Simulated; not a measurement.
# CaZnSi2O6 (C2/c): I_O, q = +1

Wanted: the geometry of I_O at charge +1 in CaZnSi2O6 (C2/c), and the states that it brings. We take a cell of 40 host atoms with 1 O taken out and 1 I put in.

Main program and level: unnamed code; plane-wave PAW DFT, PBEsol; relaxation and single points of a defect supercell at fixed charge in a uniform background.

## (1) Set-up

The cell holds 40 atoms: 4 Ca, 4 Zn, 8 Si, 1 I and 23 O. Cell: a = 6.637 Å, b = 6.637 Å, c = 10.520 Å, α = 101.8°, β = 101.8°, γ = 84.5°. It derives from CaZnSi2O6 (space group C2/c). Nearest the centre at fractional (0.332, 0.370, 0.498): I9 at 0.00 Å, Si25 at 1.67 Å, Si8 at 1.69 Å, O16 at 2.58 Å, Ca22 at 2.59 Å, O32 at 2.65 Å, O12 at 2.65 Å, O33 at 2.68 Å. The cell carries charge +1.

As a file:

```xyz
40
Lattice="4.9119 -4.4640 0.0100 4.9119 4.4640 0.0100 -2.9301 0.0000 10.1042" Properties=species:S:1:pos:R:3 pbc="T T T"
Ca    3.8131    1.7946    3.7990
Ca    4.5456   -1.7946    1.2730
Zn    3.8131   -3.6213    3.7990
Zn    4.5456    3.6213    1.2730
Si    2.4755    0.8333    1.1689
Si    6.6157    0.8333    1.3771
Si    5.8832   -0.8333    3.9032
Si    1.7430   -0.8333    3.6949
I     1.9911    0.1717    5.0357
O     5.6351    0.1717    2.5623
O     6.3676   -0.1717    0.0363
O     2.7236   -0.1717    2.5097
O     3.0664    2.2387    1.6502
O     6.0248    2.2387    0.8957
O     5.2923   -2.2387    3.4218
O     2.3339   -2.2387    4.1763
O     0.1902   -0.7995    3.2544
O     7.4360   -0.7995    4.3436
O     8.1685    0.7995    1.8176
O     0.9227    0.7995    0.7284
Ca    2.3481    1.7946    8.8511
Ca    3.0806   -1.7946    6.3251
Zn    2.3481   -3.6213    8.8511
Zn    3.0806    3.6213    6.3251
Si    1.0105    0.8333    6.2210
Si    5.1507    0.8333    6.4292
Si    4.4182   -0.8333    8.9552
Si    0.2779   -0.8333    8.7470
O     0.5260    0.1717   10.0878
O     4.1701    0.1717    7.6144
O     4.9026   -0.1717    5.0884
O     1.2585   -0.1717    7.5618
O     1.6014    2.2387    6.7023
O     4.5597    2.2387    5.9478
O     3.8272   -2.2387    8.4739
O     0.8689   -2.2387    9.2284
O    -1.2748   -0.7995    8.3065
O     5.9709   -0.7995    9.3957
O     6.7035    0.7995    6.8697
O    -0.5423    0.7995    5.7805
```

Screening for the image-charge correction: ε∞ = principal values (3.23, 3.29, 3.39), ε0 = principal values (8.80, 9.57, 11.25), computed on the host (DFPT, PBEsol).

The cell's shortest repeat is 6.6 Å.

## (2) Relaxation, PBEsol

Each atom starts 0.08 Å or so off its site in a random direction. Forces are taken at one point at (¼, ¼, ¼). The cell holds 1 electron fewer than the neutral one, with a uniform background that keeps it neutral on the whole.

File qp1.relax/input.yaml:

```yaml
crystal:
  lattice:
    - [4.91185058, -4.46402304, 0.00995649]
    - [4.91185058, 4.46402304, 0.00995649]
    - [-1.46502732, 0.0, 5.05209785]
  atoms:
    - { symbol: Ca, position: [0.29899504, 0.70100496, 0.75] }
    - { symbol: Ca, position: [0.70100496, 0.29899504, 0.25] }
    - { symbol: Zn, position: [0.90560772, 0.09439228, 0.75] }
    - { symbol: Zn, position: [0.09439228, 0.90560772, 0.25] }
    - { symbol: Si, position: [0.19299258, 0.37965823, 0.23023289] }
    - { symbol: Si, position: [0.62034177, 0.80700742, 0.26976711] }
    - { symbol: Si, position: [0.80700742, 0.62034177, 0.76976711] }
    - { symbol: Si, position: [0.37965823, 0.19299258, 0.73023289] }
    - { symbol: O, position: [0.33188418, 0.37035756, 0.9953746] }
    - { symbol: O, position: [0.62964244, 0.66811582, 0.5046254] }
    - { symbol: O, position: [0.66811582, 0.62964244, 0.0046254] }
    - { symbol: O, position: [0.37035756, 0.33188418, 0.4953746] }
    - { symbol: O, position: [0.1098984, 0.61139228, 0.3252225] }
    - { symbol: O, position: [0.38860772, 0.8901016, 0.1747775] }
    - { symbol: O, position: [0.8901016, 0.38860772, 0.6747775] }
    - { symbol: O, position: [0.61139228, 0.1098984, 0.8252225] }
    - { symbol: O, position: [0.20490594, 0.02581285, 0.64371906] }
    - { symbol: O, position: [0.97418715, 0.79509406, 0.85628094] }
    - { symbol: O, position: [0.79509406, 0.97418715, 0.35628094] }
    - { symbol: O, position: [0.02581285, 0.20490594, 0.14371906] }
  supercell: [1, 1, 2]
  defects: [{ substitution: { at: 8, symbol: I } }]
total_charge: 1
basis:
  ecutwfc: 420
  xc_grid: 2
hamiltonian:
  xc: pbesol
  pseudopotentials: { kind: paw, paw: { folder: soft_1 }, xc_functional: pbe }
kpoints:
  mp_grid: { grid: [1, 1, 1], shift: [0.25, 0.25, 0.25] }
scf:
  occupations: { method: fixed }
  max_iter: 80
output:
  forces: true
  charged_corrections:
    epsilon: [[3.28, 0.0, 0.07], [0.0, 3.29, 0.0], [0.07, 0.0, 3.34]]
    static_epsilon: [[10.93, 0.0, -0.82], [0.0, 9.57, 0.0], [-0.82, 0.0, 9.12]]
relax:
  f_tol: 0.02
  max_steps: 80
  random_displacement: { amplitude: 0.08, seed: 525 }
checkpoint:
  write: "../qp1.relax.run"
  compress: false
  write_wavefunctions: true
  write_every: 100000
```

Command:

```
> dft run input.yaml --threads 4 --pin off --max-ram 15073MiB --backend cpu --events-out ev --progress --plain --runs-dir out
```

Numbers of over 12 decimals in the logs are rounded to 6 here.

The log of the run:

```text
[... repeated set-up lines and file paths are left out, and long positions are rounded to six places ...]
Engine: dft, aarch64-unknown-linux-gnu
Pseudopotentials: kind: paw
Pseudopotential: Ca, paw, valence charge 10, recommended cutoff 420 eV (normal), soft_1/Ca.paw
Pseudopotential: Zn, paw, valence charge 12, recommended cutoff 420 eV (normal), soft_1/Zn.paw
Pseudopotential: Si, paw, valence charge 4, recommended cutoff 420 eV (normal), soft_1/Si.paw
Pseudopotential: I, paw, valence charge 17, recommended cutoff 420 eV (normal), soft_1/I.paw
Pseudopotential: O, paw, valence charge 6, recommended cutoff 420 eV (normal), soft_1/O.paw
Functional definition: PBEsol
  exchange = pbesol_x
  correlation = pbesol_c
Crystal: 40 atoms, lattice volume = 443.362 Å³
Basis set: ecut = 420 eV, 8653 PW (Γ), exchange–correlation on 90×90×144 points (8 copies of the dense FFT grid, shifted against one another)
Bands: 177, of which v1, the nominal top of the filled ones, is band 137 counted from 1 (136 counted from 0)
Symmetry: 1 space group operations
k-points: 1
Non-local potential: Ca, projectors of the file, l = 0: 3, l = 1: 2, l = 2: 2
Non-local potential: Zn, projectors of the file, l = 0: 2, l = 1: 2, l = 2: 3, l = 3: 1
Non-local potential: Si, projectors of the file, l = 0: 2, l = 1: 2, l = 2: 1
Non-local potential: I, projectors of the file, l = 0: 2, l = 1: 2, l = 2: 2, l = 3: 1
Non-local potential: O, projectors of the file, l = 0: 2, l = 1: 2, l = 2: 1
PAW form: soft (Blöchl's): semilocal exchange-correlation on the pseudo side does not see the compensation charge
PAW frozen core: Ca, regenerated for the run's functional, and the local potential with it (the file was generated under x = pbe(κ = 0.804, μ = 0.219515), c = pbe(β = 0.066725))
PAW frozen core: Zn, regenerated for the run's functional, and the local potential with it (the file was generated under x = pbe(κ = 0.804, μ = 0.219515), c = pbe(β = 0.066725))
PAW frozen core: Si, regenerated for the run's functional, and the local potential with it (the file was generated under x = pbe(κ = 0.804, μ = 0.219515), c = pbe(β = 0.066725))
PAW frozen core: I, regenerated for the run's functional, and the local potential with it (the file was generated under x = pbe(κ = 0.804, μ = 0.219515), c = pbe(β = 0.066725))
PAW frozen core: O, regenerated for the run's functional, and the local potential with it (the file was generated under x = pbe(κ = 0.804, μ = 0.219515), c = pbe(β = 0.066725))
PAW one-centre angular grid: Ca, 110 points (default); XC on 64 Gauss nodes
PAW one-centre angular grid: Zn, 590 points (default); XC on 64 Gauss nodes
PAW one-centre angular grid: Si, 110 points (default); XC on 64 Gauss nodes
PAW one-centre angular grid: I, 590 points (default); XC on 64 Gauss nodes
PAW one-centre angular grid: O, 110 points (default); XC on 64 Gauss nodes
Initial density: superposition of atomic densities (chi_scale 0.1, normalization cell, long waves kept (reshape's long-wave potential 0.36 eV rms))
Initial wavefunctions: pseudopotential atomic-orbital guess
Functional: x = pbesol(κ = 0.804, μ = 0.123457), c = pbesol(β = 0.046)
SCF iter   1: F=—  HF=-45655.766322 eV  |F-HF|=—  |Δ(HF+E_count)|=         —  Δρ=1.12e-1  dr2=6.19e1  ethr=3.10e-3  ⟨swp⟩=14.0  Hψ=685  notcnv=0  defer=38
preconditioner: auto → Resta (q_TF=auto, 2.518 Å⁻¹)  ε∞=4.1  [insulator: Δε(μ)=3.498 eV  Ē_g=16.105 eV  n_scr=128 (ndim 8)  ℏωp=28.2 eV  f_vac=0.000  ε∞_Penn≈4.1]
SCF iter   2: F=—  HF=-45637.850304 eV  |F-HF|=—  |Δ(HF+E_count)|=    1.79e1  Δρ=4.18e-2  dr2=1.10e1  ethr=3.10e-3  ⟨swp⟩=8.0  Hψ=343  notcnv=0  defer=38
SCF iter   3: F=—  HF=-45634.449150 eV  |F-HF|=—  |Δ(HF+E_count)|=    3.40e0  Δρ=2.03e-2  dr2=1.81e0  ethr=3.10e-3  ⟨swp⟩=7.0  Hψ=337  notcnv=0  defer=37
SCF iter   4: F=—  HF=-45633.961750 eV  |F-HF|=—  |Δ(HF+E_count)|=   4.87e-1  Δρ=9.58e-3  dr2=2.69e-1  ethr=6.59e-4  ⟨swp⟩=7.0  Hψ=253  notcnv=0  defer=38
SCF iter   5: F=—  HF=-45633.957408 eV  |F-HF|=—  |Δ(HF+E_count)|=   4.34e-3  Δρ=3.27e-3  dr2=3.48e-2  ethr=9.81e-5  ⟨swp⟩=5.0  Hψ=283  notcnv=0  defer=38
SCF iter   6: F=—  HF=-45633.955724 eV  |F-HF|=—  |Δ(HF+E_count)|=   1.68e-3  Δρ=1.36e-3  dr2=6.90e-3  ethr=1.27e-5  ⟨swp⟩=6.0  Hψ=285  notcnv=0  defer=38
SCF iter   7: F=—  HF=-45633.955469 eV  |F-HF|=—  |Δ(HF+E_count)|=   2.55e-4  Δρ=4.67e-4  dr2=7.44e-4  ethr=2.52e-6  ⟨swp⟩=3.0  Hψ=314  notcnv=0  defer=38
SCF iter   8: F=—  HF=-45633.956100 eV  |F-HF|=—  |Δ(HF+E_count)|=   6.31e-4  Δρ=2.91e-4  dr2=2.78e-4  ethr=2.71e-7  ⟨swp⟩=3.0  Hψ=270  notcnv=0  defer=38
SCF iter   9: F=—  HF=-45633.956086 eV  |F-HF|=—  |Δ(HF+E_count)|=   1.46e-5  Δρ=8.40e-5  dr2=2.27e-5  ethr=1.02e-7  ⟨swp⟩=3.0  Hψ=268  notcnv=0  defer=38
SCF iter  10: F=-45633.956084 eV  HF=-45633.956086 eV  |F-HF|=1.78e-6  |Δ(HF+E_count)|=   6.17e-8  Δρ=3.87e-5  dr2=4.30e-6  ethr=3.65e-9  ⟨swp⟩=6.0  Hψ=614  notcnv=0
SCF 1 converged in 10 iterations: F = -45633.956084 eV  dr2 = 4.30e-6
  greatest PAW one-centre occupation: 1.001 electrons in one spin orbital (limit 2), on the I atom at site 8 (counted from 0), in its partial waves of l = 2
relax step   1: F+E_penalty+E_count = -45633.95608410 eV  Δ(F+E_penalty+E_count) = +0.000e0 eV  max|allowed force component| = 2.940e1 eV/Å  Δτ_max = 0.0000 Å  (10 SCF iters, dr2 threshold 1.00e-5 eV, accepted)
[... the SCF cycles and remarks between the steps are left out from here to the last step ...]
relax step   2: F+E_penalty+E_count = -45645.43721864 eV  Δ(F+E_penalty+E_count) = -1.148e1 eV  max|allowed force component| = 1.060e1 eV/Å  Δτ_max = 0.1948 Å  (7 SCF iters, dr2 threshold 1.00e-4 eV, accepted)
relax step   3: F+E_penalty+E_count = -45650.52115377 eV  Δ(F+E_penalty+E_count) = -5.084e0 eV  max|allowed force component| = 2.515e0 eV/Å  Δτ_max = 0.1929 Å  (7 SCF iters, dr2 threshold 1.00e-4 eV, accepted)
relax step   4: F+E_penalty+E_count = -45651.97380707 eV  Δ(F+E_penalty+E_count) = -1.453e0 eV  max|allowed force component| = 1.572e0 eV/Å  Δτ_max = 0.2000 Å  (7 SCF iters, dr2 threshold 1.00e-4 eV, accepted)
relax step   5: F+E_penalty+E_count = -45652.44921988 eV  Δ(F+E_penalty+E_count) = -4.754e-1 eV  max|allowed force component| = 9.125e-1 eV/Å  Δτ_max = 0.2000 Å  (7 SCF iters, dr2 threshold 1.00e-4 eV, accepted)
relax step   6: F+E_penalty+E_count = -45652.72816903 eV  Δ(F+E_penalty+E_count) = -2.789e-1 eV  max|allowed force component| = 8.746e-1 eV/Å  Δτ_max = 0.2000 Å  (7 SCF iters, dr2 threshold 1.00e-4 eV, accepted)
[...]
SCF iter   5: F=—  HF=-45653.344290 eV  |F-HF|=—  |Δ(HF+E_count)|=   5.78e-7  Δρ=1.18e-5  dr2=5.85e-7  ethr=1.95e-9  ⟨swp⟩=2.0  Hψ=264  notcnv=0  defer=38
SCF iter   6: F=—  HF=-45653.344290 eV  |F-HF|=—  |Δ(HF+E_count)|=   1.50e-7  Δρ=8.91e-6  dr2=2.17e-7  ethr=3.65e-11  ⟨swp⟩=5.0  Hψ=659  notcnv=0
SCF iter   7: F=-45653.344290 eV  HF=-45653.344290 eV  |F-HF|=2.93e-9  |Δ(HF+E_count)|=   6.99e-8  Δρ=1.82e-6  dr2=1.35e-8  ethr=3.65e-11  ⟨swp⟩=4.0  Hψ=541  notcnv=0
SCF 16 converged in 7 iterations: F = -45653.344290 eV  dr2 = 1.35e-8
relax step  16: F+E_penalty+E_count = -45653.34429013 eV  Δ(F+E_penalty+E_count) = -4.276e-4 eV  max|allowed force component| = 9.216e-3 eV/Å  Δτ_max = 0.0097 Å  (7 SCF iters, accepted)
NSCF: frozen V_eff on 1 k-points
the band table was solved once a step of the walk had ended and its energy, with any forces and stress, was formed, with the checks that follow a solve (899 applications of the Hamiltonian). They found nothing against the state; [...]
SCF converged after 7 iterations
Free energy (F): -45653.344290 eV
Harris-Foulkes:  -45653.344290 eV  (|F-HF|=2.93e-9)
Internal energy: -45653.344290 eV  (E = F + TS)
E sigma→0 (E₀):  -45653.344290 eV
Fermi energy:    7.981252 eV
--- Per-component energies (eV) ---
  E_band       = -612.520628
  E_kinetic    = 6061.865101
  E_local      = -20736.499714  (includes V_loc(G=0)·N_el)
  E_nonlocal   = 5186.632896
  E_hartree    = 7833.978375
  E_xc         = -3017.525821
  E_vxc        = -3443.960142  (∫ρ·V_xc dr)
  E_paw        = -23140.805767  (= ΣΔE_a)
  E_vpaw       = -3348.526844  (= ΣTr[D̂ρ^β])
  E_aug_tail   = 0.014914  (compensation charges beyond the density's cutoff)
  E_ewald      = -17846.145118
  E_core_change = 5.140845  (= ΣΔE_core)
  E_smearing   = -0.000000  (= −TS)
  E_closure    = -0.000000  (closes the sum)
  E_deformation_potential = 16.728435  (in the stress; not in F)
  Σ components = -45653.344290   (vs F -45653.344290, Δ=0.00e0)
--- Forces (eV/Å), atoms counted from 1 ---
  atom   1  Ca    -0.00043278     0.00202587     0.00172400
  atom   2  Ca     0.00093427     0.00208720     0.00173293
  atom   3  Zn     0.00192097    -0.00188482    -0.00406423
  atom   4  Zn     0.00165456    -0.00047548    -0.00098062
  atom   5  Si     0.00019620    -0.00278707     0.00576158
  atom   6  Si    -0.00210967     0.00921550     0.00241852
  atom   7  Si     0.00127876    -0.00162383    -0.00451013
  atom   8  Si    -0.00487997    -0.00504017    -0.00007787
  atom   9  I      0.00173595     0.00050561    -0.00373359
  atom  10  O      0.00032853    -0.00068768    -0.00223248
  atom  11  O      0.00016247    -0.00237526    -0.00086634
  atom  12  O     -0.00213755     0.00528517     0.00055847
  atom  13  O     -0.00080231     0.00076078    -0.00054768
  atom  14  O     -0.00087699     0.00285922    -0.00186532
  atom  15  O      0.00089333     0.00128721     0.00100106
  atom  16  O      0.00179225    -0.00082002    -0.00087661
  atom  17  O     -0.00111044     0.00227597    -0.00410099
  atom  18  O     -0.00180508    -0.00073350     0.00217406
  atom  19  O     -0.00001973    -0.00256371    -0.00530492
  atom  20  O     -0.00210316    -0.00073023    -0.00137025
  atom  21  Ca     0.00078276    -0.00180838     0.00317997
  atom  22  Ca     0.00121498    -0.00371839    -0.00307101
  atom  23  Zn    -0.00026262    -0.00349327     0.00027691
  atom  24  Zn     0.00139009     0.00115662    -0.00222317
  atom  25  Si    -0.00175645     0.00055742    -0.00373398
  atom  26  Si     0.00166414     0.00545558    -0.00613792
  atom  27  Si     0.00325071     0.00233301     0.00411366
  atom  28  Si     0.00140480    -0.00076527     0.00107137
  atom  29  O      0.00014777    -0.00019576    -0.00256468
  atom  30  O     -0.00176668    -0.00364569     0.00074164
  atom  31  O      0.00256573    -0.00050402     0.00279635
  atom  32  O      0.00010978    -0.00338638     0.00270657
  atom  33  O     -0.00106271     0.00325585     0.00576698
  atom  34  O      0.00135996     0.00047612     0.00280111
  atom  35  O     -0.00181741     0.00022296    -0.00130421
  atom  36  O      0.00084272    -0.00223100    -0.00024076
  atom  37  O     -0.00139266     0.00092976     0.00124912
  atom  38  O      0.00099874    -0.00023701     0.00209089
  atom  39  O      0.00236880     0.00003451     0.00424104
  atom  40  O     -0.00479855    -0.00104479     0.00341303
  max |Σ_I F_I| component: 1.37e-4 eV/Å
--- Charged-cell corrections in eV (Makov–Payne, q = +1.000 e, ε = [[10.930, 0.000, -0.820], [0.000, 9.570, 0.000], [-0.820, 0.000, 9.120]]) ---
  F (periodic)     = -45653.344290  (uncorrected; the corrections below are reported, never added to it)
  E_corr1          = +0.249257  (monopole, q²α_M/2ε̄L, of the cell on which ε is isotropic)
  F Makov-Payne    = -45653.095033  (F + E_corr1; no measured alignment; for a localised charge, not one spread in a band: unchecked)
  no potential alignment in this run, which stands beside a crystal: run the host's input off dft write-host-input, and read the two finished runs by dft place-levels (neither reads a slab, a wire or a sheet, whose cell leaves a vacuum)
--- Band table (eV) ---
  k-point 0: bands = ["-35.8046", "-35.7642", "-35.7412", "-35.6366", [... 169 left out ...] "16.8684", "16.9501", "17.1037", "17.1999"]
--- Relaxed structure (16 steps of the walk, 13 accepted, 0 SCFs on fresh bases) ---
  F+E_penalty+E_count = -45653.34429013 eV   max|allowed force component| = 9.216e-3 eV/Å
  atoms:
    - { symbol: Ca, position: [0.330137, 0.776104, 0.379835] }
    - { symbol: Ca, position: [0.728946, 0.313940, 0.127686] }
    - { symbol: Zn, position: [0.900620, 0.094555, 0.381369] }
    - { symbol: Zn, position: [0.062667, 0.882953, 0.119708] }
    - { symbol: Si, position: [0.203237, 0.388633, 0.107145] }
    - { symbol: Si, position: [0.647234, 0.801759, 0.140106] }
    - { symbol: Si, position: [0.821369, 0.623464, 0.391324] }
    - { symbol: Si, position: [0.403560, 0.096968, 0.264184] }
    - { symbol: I, position: [0.316969, 0.413833, 0.473613] }
    - { symbol: O, position: [0.662985, 0.653511, 0.247904] }
    - { symbol: O, position: [0.663220, 0.639615, -5.793197905307125e-5] }
    - { symbol: O, position: [0.413270, 0.304877, 0.205632] }
    - { symbol: O, position: [0.126615, 0.610342, 0.177985] }
    - { symbol: O, position: [0.411757, 0.907934, 0.121927] }
    - { symbol: O, position: [0.874161, 0.381716, 0.351837] }
    - { symbol: O, position: [0.592210, 0.045280, 0.377343] }
    - { symbol: O, position: [0.186564, 0.040221, 0.292207] }
    - { symbol: O, position: [0.990917, 0.799220, 0.433016] }
    - { symbol: O, position: [0.801435, 0.983368, 0.176789] }
    - { symbol: O, position: [0.038303, 0.212488, 0.068670] }
    - { symbol: Ca, position: [0.305238, 0.708391, 0.881336] }
    - { symbol: Ca, position: [0.673779, 0.263436, 0.639302] }
    - { symbol: Zn, position: [0.908703, 0.094115, 0.882046] }
    - { symbol: Zn, position: [0.093956, 0.899174, 0.633326] }
    - { symbol: Si, position: [0.140906, 0.385501, 0.644279] }
    - { symbol: Si, position: [0.620609, 0.807046, 0.641544] }
    - { symbol: Si, position: [0.805403, 0.617561, 0.880359] }
    - { symbol: Si, position: [0.375827, 0.200089, 0.870222] }
    - { symbol: O, position: [0.311800, 0.403889, 0.981743] }
    - { symbol: O, position: [0.621200, 0.664036, 0.753978] }
    - { symbol: O, position: [0.669220, 0.663292, 0.500963] }
    - { symbol: O, position: [0.354563, 0.331230, 0.748686] }
    - { symbol: O, position: [0.066066, 0.619212, 0.691123] }
    - { symbol: O, position: [0.394162, 0.914239, 0.603379] }
    - { symbol: O, position: [0.880778, 0.383275, 0.837480] }
    - { symbol: O, position: [0.607326, 0.121738, 0.920765] }
    - { symbol: O, position: [0.207748, 0.026291, 0.832270] }
    - { symbol: O, position: [0.976253, 0.789180, 0.932175] }
    - { symbol: O, position: [0.801891, 0.965959, 0.693112] }
    - { symbol: O, position: [-0.007151, 0.198532, 0.583792] }
```

Wall time 54 s (4 threads of Arm Neoverse V2, shared host); peak memory 0.81 GiB; 3.3 min of CPU time.

(Part 1 of 2 ends here.)

[Logs are printed without paths, hosts, clocks, repeated set-up lines and the standing remarks that a program may print on its own settings, such as how far it seeks lower states.]

[Hosts, paths, dates, database ids (printed as entryN), source tags and the programs' standing remarks are cut or masked in the printed files.]

[A defect's name tells the site on which it was built; relaxed atoms can leave that site.]

[For some hosts the program warned that the k-mesh of the response run may be too coarse for force constants and the static dielectric constant; such warnings are not shown here.]
